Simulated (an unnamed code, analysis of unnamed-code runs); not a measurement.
# Charge state +2 of V_O in Al2O3 (R-3c), part 2 of 2

Aim: the structure, spin and electronic states of V_O in Al2O3 (R-3c) with charge +2. The model is a cell of 80 host atoms with 1 O taken out.

unnamed code; plane-wave PAW DFT, PBE; relaxation and single points of a defect supercell at fixed charge in a uniform background.

So far: Set-up; Relaxation, PBE.

## 3. Single point

Level of this step: plane-wave PAW DFT, PBE; single point of a charged defect supercell on the structure relaxed with PBE; PAW set soft_1 (unnamed code).

This run also reports how far each state near the gap is spread.

Input file qp2.point/input.yaml:

```yaml
crystal:
  checkpoint: "../qp2.relax_smeared.run"
  host: checkpoint
total_charge: 2
basis:
  ecutwfc: 420
  xc_grid: 2
hamiltonian:
  xc: pbe
  pseudopotentials: { kind: paw, paw: { folder: soft_1 } }
kpoints:
  mp_grid: { grid: [1, 1, 1] }
scf:
  occupations: { method: fermi_dirac, width: 0.01 }
  max_iter: 60
output:
  forces: true
  eigenvalues: true
  charged_corrections:
    epsilon: [3.29, 3.29, 3.26]
    static_epsilon: [9.66, 9.66, 11.75]
    defect_position: [0.625, 0.278075, 0.471925]
  eigenstates: { localisation: true }
  populations: true
  band_densities: [{ bands: [v1, v1] }, { bands: [c1, c1] }]
  write_density: true
  write_potential: true
  volumetric_format: npy
  elf: true
checkpoint:
  read: "../qp2.relax_smeared.run"
  write: "../qp2.point.run"
  compress: false
  write_wavefunctions: false
  write_every: 100000
```

Run with:

```
> dft run input.yaml --threads 4 --pin off --max-ram 11304MiB --backend cpu --events-out ev --progress --plain --runs-dir out
```

Numbers of over 12 decimals in the logs are rounded to 6 here.

Log:

```text
[...]
crystal.checkpoint: the structure is that of <dir>, a `relax` run, at its step 6: its result, under pbe at a charge of 2 e; 79 atoms read, 0 with a starting moment; crystal.structure_sha256 for this input is
[...]
Crystal: 79 atoms, lattice volume = 700.532 Å³
Basis set: ecut = 420 eV, 13721 PW (Γ), exchange–correlation on 144×144×144 points (8 copies of the dense FFT grid, shifted against one another)
Bands: 267, of which v1, the nominal top of the filled ones, is band 188 counted from 1 (187 counted from 0)
Symmetry: 1 space group operations
[...]
k-points: 1
[...]
SCF iter   1: F=—  HF=-44005.561838 eV  |F-HF|=—  |Δ(HF+E_count)|=         —  Δρ=2.34e-6  dr2=4.87e-8  ethr=4.10e-11  ⟨swp⟩=4.0  Hψ=632  notcnv=0
[...]
SCF iter   2: F=-44005.561838 eV  HF=-44005.561838 eV  |F-HF|=1.32e-8  |Δ(HF+E_count)|=   1.52e-8  Δρ=1.46e-6  dr2=2.14e-8  ethr=1.30e-11  ⟨swp⟩=7.0  Hψ=1181  notcnv=0
SCF 1 converged in 2 iterations: F = -44005.561838 eV  dr2 = 2.14e-8
[...]
SCF converged after 2 iterations
Free energy (F): -44005.561838 eV
[...]
Internal energy: -44005.561838 eV  (E = F + TS)
E sigma→0 (E₀):  -44005.561838 eV
Fermi energy:    9.093654 eV
[...]
--- Forces (eV/Å), atoms counted from 1 ---
  atom   1  Al     0.00242576    -0.00270944     0.00867343
  atom   2  Al    -0.00086328     0.00124920     0.00829767
  [... 13 atoms left out ...]
  atom  16  O     -0.00139767    -0.00094364     0.00110399
  [... 1 atom left out ...]
  atom  18  O     -0.00542907     0.00189928    -0.00304249
  [... 22 atoms left out ...]
  atom  41  Al    -0.00053899     0.00198406    -0.00710991
  [... 3 atoms left out ...]
  atom  45  O      0.00090278     0.00010288    -0.00260760
  [... 6 atoms left out ...]
  atom  52  Al    -0.00071895     0.00111434     0.00157234
  atom  53  Al     0.00048090     0.00041173    -0.00191499
  [... 2 atoms left out ...]
  atom  56  O     -0.00043953    -0.00010655     0.00149209
  atom  57  O      0.00082462     0.00499685     0.00189415
  [... 21 atoms left out ...]
  atom  79  O      0.00033866     0.00083800    -0.00102772
  max |Σ_I F_I| component: 5.63e-5 eV/Å
[...]
F Makov-Payne    = n/a  (the rows are of the electrons' constant alone; dft place-levels tells what screens the charge)
[...]
--- Band table (eV) ---
[...]
--- Löwdin populations: 79 sites ---
  site symbol       q [e]
     0     Al      1.6982
     1     Al      1.6927
  [... 13 atoms left out ...]
    15      O      6.7644
  [... 1 atom left out ...]
    17      O      6.7602
  [... 22 atoms left out ...]
    40     Al      1.6927
  [... 3 atoms left out ...]
    44      O      6.7795
  [... 6 atoms left out ...]
    51     Al      1.6872
    52     Al      1.6872
  [... 2 atoms left out ...]
    55      O      6.7795
    56      O      6.7602
  [... 21 atoms left out ...]
    78      O      6.7645
  spilling = 0.007487 (of n_electrons = 376.000000)
--- Band densities, each state counted as filled ---
  window                                       electrons  max residual (eV)  cut levels
  bands: [v1, v1]                               2.000000             1.1e-9           0
  bands: [c1, c1]                               2.000000             1.4e-4           0
```

Elapsed: 3.9 s, on 4 threads of Arm Neoverse V2, shared host; peak memory 0.86 GiB; 14 s of CPU time.

States next to the filling edge at the first k-point, on the run's own zero (eigenstates.tsv). The participation number counts the atoms that a state is spread over, of 79; bands count from 0.

```
spin  band  energy (eV)  occupation  participation  largest share on  share
both   182        7.017        2.00           30.1               O28   0.08
both   183        7.048        2.00           23.8               O66   0.10
both   184        7.050        2.00           21.0               O36   0.12
both   185        7.164        2.00           44.0               O36   0.04
both   186        7.181        2.00           41.3               O58   0.04
both   187        7.219        2.00           42.5               O19   0.04
both   188       10.968        0.00           13.3               Al2   0.15
both   189       13.472        0.00           75.6              Al41   0.02
both   190       14.541        0.00            9.3               Al2   0.21
both   191       15.083        0.00           16.0              Al53   0.12
both   192       15.354        0.00           38.8               O45   0.06
```

Under PBE at the zone centre alone, the highest filled state is spread over 42 of 79 atoms, and the lowest empty one, 3.75 eV above it, is spread over 13 of 79 atoms.

Löwdin populations of the atoms near the centre, and their excess over far atoms of the same element, which can also hold differences between inequivalent host sites (the log counts sites from 0):

| atom | distance from the centre (Å) | electrons | excess |
| --- | --- | --- | --- |
| Al41 | 2.17 | 1.693 | -0.014 |
| Al2 | 2.18 | 1.693 | -0.014 |
| Al53 | 2.18 | 1.687 | -0.020 |
| Al52 | 2.18 | 1.687 | -0.020 |
| O79 | 2.44 | 6.764 | -0.016 |
| O16 | 2.45 | 6.764 | -0.016 |
| O57 | 2.58 | 6.760 | -0.020 |
| O18 | 2.59 | 6.760 | -0.020 |

Smooth density of the highest filled band in the ac plane at fractional y = 0.278, through the centre, with atoms of Al and O within 0.45 Å of it.

Values in units of 1e-2 Å⁻³, 13 rows by 16 columns, each cell a mean:
```
0.2 5.1 8.4 0.9 0.1 0.4 0.5 0.3 0.2 3.4 4.1 0.8 0.1 0.6 0.5 0.3
0.0 0.3 1.2 0.2 0.0 0.1 0.1 0.0 0.0 0.1 0.3 0.1 0.0 0.1 0.2 0.0
0.1 0.1 0.0 0.0 0.0 0.0 0.0 0.1 0.0 0.0 0.0 0.0 0.0 0.0 0.0 0.1
0.2 0.1 0.1 0.0 0.0 0.0 0.0 0.0 0.1 0.1 0.0 0.0 0.0 0.0 0.0 0.0
0.0 0.0 0.0 0.0 0.0 0.0 0.0 0.0 0.0 0.0 0.0 0.0 0.0 0.0 0.0 0.0
0.0 0.1 0.1 0.0 0.0 0.1 0.1 0.0 0.0 0.0 0.0 0.0 0.0 0.0 0.0 0.0
0.1 0.6 1.0 0.1 0.0 0.1 0.3 0.1 0.0 0.0 0.0 0.0 0.1 0.1 0.1 0.0
0.0 0.2 0.4 0.0 0.0 0.0 0.0 0.0 0.0 0.0 0.0 0.0 0.0 0.1 0.0 0.0
0.0 0.0 0.0 0.0 0.0 0.0 0.0 0.1 0.1 0.0 0.0 0.0 0.0 0.0 0.0 0.0
0.2 0.2 0.0 0.0 0.0 0.0 0.0 0.0 0.4 0.3 0.0 0.0 0.0 0.0 0.0 0.0
0.0 0.2 0.1 0.0 0.0 0.0 0.0 0.0 0.0 0.1 0.0 0.0 0.0 0.0 0.0 0.0
0.1 0.3 0.2 0.0 0.0 0.3 0.1 0.0 0.0 0.1 0.1 0.0 0.2 0.8 0.2 0.0
0.2 2.3 4.3 0.4 0.1 0.9 1.9 0.2 0.3 1.2 2.0 0.2 0.1 2.3 3.0 0.2
```
Columns run along a (10.4 Å), rows up along c (10.4 Å). Atoms in or near the plane, at fractional coordinates: Al at (0.32, 0.32), O at (0.12, 0.47), Al at (0.32, 0.82), O at (0.38, 0.53), O at (0.13, 0.97), Al at (0.85, 0.30), O at (0.87, 0.03), Al at (0.82, 0.83), O at (0.87, 0.52), O at (0.62, 0.97).

Smooth density of the lowest empty band in the ac plane at fractional y = 0.278, through the centre, with atoms of Al and O within 0.45 Å of it.

Ten steps, logarithmic in the rise over the least value, from '0' (0.00 Å⁻³) to '9' (0.14 Å⁻³), each cell a mean:
```
00123100001100000220000000000
00011100000000000010000000000
00000000000000011000000000000
00000000000000011100000000000
00000000000000000000000000000
00000000000000011000000000000
00000000000000012200000000000
00000000000012233210000000000
00001110000134566653100011100
00001222012146778876410012211
00110233226536889998742422332
20342123316755899999873573343
21133013322653789999987365223
21001002221121478999999733201
11000000111000146889999852000
00000000000000013567889863000
00000000000000022135677763100
00000000000011002201345542000
00000000000001110000122221000
00000000000000111100000000000
00000000000000011110000000000
00000000000000000011000000000
00000000000000000000000000000
00121000000000001210000000000
```
Columns run along a (10.4 Å), rows up along c (10.4 Å). Atoms in or near the plane, at fractional coordinates: Al at (0.32, 0.32), O at (0.12, 0.47), Al at (0.32, 0.82), O at (0.38, 0.53), O at (0.13, 0.97), Al at (0.85, 0.30), O at (0.87, 0.03), Al at (0.82, 0.83), O at (0.87, 0.52), O at (0.62, 0.97).

Valence density in the ac plane at fractional y = 0.278, through the centre, with atoms of Al and O within 0.45 Å of it. It is the smooth field of the valence electrons, not physical close to the nuclei.

Values in e/Å³, 13 rows by 16 columns, each cell a mean:
```
0.3 2.7 5.4 1.3 0.3 0.9 1.5 0.5 0.3 2.8 5.2 1.2 0.3 0.9 1.4 0.4
0.2 0.2 0.7 0.7 0.2 0.1 0.3 0.2 0.1 0.2 0.7 0.6 0.2 0.1 0.2 0.2
0.5 0.4 0.1 0.1 0.1 0.1 0.2 0.3 0.5 0.4 0.1 0.1 0.1 0.1 0.2 0.3
0.4 0.7 0.3 0.1 0.0 0.1 0.2 0.2 0.5 0.9 0.4 0.1 0.0 0.1 0.2 0.2
0.1 0.2 0.2 0.1 0.2 0.1 0.1 0.1 0.1 0.3 0.3 0.2 0.1 0.1 0.1 0.1
0.4 1.0 0.4 0.2 0.6 1.5 0.6 0.1 0.0 0.0 0.1 0.2 0.7 1.3 0.4 0.1
0.6 4.2 4.4 0.6 0.4 2.1 2.3 0.4 0.1 0.0 0.0 0.1 0.5 2.3 1.9 0.3
0.2 0.9 2.7 1.2 0.2 0.3 0.6 0.3 0.1 0.0 0.0 0.0 0.1 0.4 0.7 0.3
0.3 0.2 0.2 0.2 0.2 0.1 0.1 0.2 0.3 0.2 0.0 0.0 0.1 0.1 0.1 0.2
0.6 0.8 0.3 0.1 0.1 0.1 0.2 0.2 0.6 0.7 0.2 0.0 0.1 0.2 0.2 0.2
0.2 0.5 0.4 0.1 0.1 0.1 0.1 0.1 0.2 0.4 0.3 0.1 0.1 0.1 0.1 0.2
0.2 0.3 0.2 0.2 0.3 0.3 0.1 0.1 0.2 0.3 0.2 0.2 0.4 0.4 0.2 0.1
0.6 2.6 1.7 0.3 0.6 2.1 1.4 0.3 0.6 2.8 1.8 0.3 0.7 2.4 1.4 0.3
```
Columns run along a (10.4 Å), rows up along c (10.4 Å). Atoms in or near the plane, at fractional coordinates: Al at (0.32, 0.32), O at (0.12, 0.47), Al at (0.32, 0.82), O at (0.38, 0.53), O at (0.13, 0.97), Al at (0.85, 0.30), O at (0.87, 0.03), Al at (0.82, 0.83), O at (0.87, 0.52), O at (0.62, 0.97).

From the caveats of place-levels on the PBE run of this state at the zone centre alone, each cut to its opening words:

- charge +2: it parts from the run at its places by a charge that spreads by about 1.4 Å along one vector (1.4 Å or more is wide), by its potential at epsilon [3.29, 3.29, [...]
- charge +2: its only k-point is the zone centre, where a defect's energies can be off by tenths of an eV or more
- charge +2: its displacements don't fall off away from the defect: farther atoms stand 0.017 Å off the host's places

## 4. What came out

| Property | Result |
| --- | --- |
| charge | +2 |
| total moment | none, the run has no spin polarisation |
| energy gained in the first finished relaxation of this state as set up | 4.72 eV, from the randomly displaced start |
| largest displacement from the ideal sites | 0.30 Å |
| atoms nearest to the centre | Al 2.17, Al 2.18, Al 2.18, Al 2.18, O 2.44, O 2.45 Å |
| highest filled state at the first k-point | spread over 42 of 79 atoms |
| lowest empty state at the first k-point | 3.75 eV above it, spread over 13 of 79 atoms |

At charge +2 the cell relaxes by 4.72 eV from its start (a figure that depends in part on that start) in its first finished relaxation; after the last one (PBE) atoms stand up to 0.30 Å from the ideal sites; at the first k-point the highest filled state is spread over 42 of 79 atoms and the lowest empty one lies 3.75 eV above it. place-levels (PBE) holds charge +2 at 0 μB, and puts (+2/+1) at 2.24 eV above the valence top, with a gap of 5.85 eV. The energy fell by 4.725 eV from the randomly displaced start; against the sites as typed, Al2 ends farthest off, by 0.30 Å, once the mean shift is taken out. Against a neutral run at the same places, place-levels reads the difference in charge as wide (1.43 Å where it is widest against the cell, wide from 1.37 Å); the carrier so read can be that of either run. Limits: sampling at the zone centre alone can move energies of charged and open-shell states by tenths of an eV or more in cells of this size; PBE makes the gap too small and tends to spread out bound carriers.

[Logs are printed without paths, hosts, clocks, repeated set-up lines and the standing remarks that a program may print on its own settings, such as how far it seeks lower states.]

[Hosts, paths, dates, database ids (printed as entryN), source tags and the programs' standing remarks are cut or masked in the printed files.]

[A defect's name tells the site on which it was built; relaxed atoms can leave that site.]

[For some hosts the program warned that the k-mesh of the response run may be too coarse for force constants and the static dielectric constant; such warnings are not shown here.]
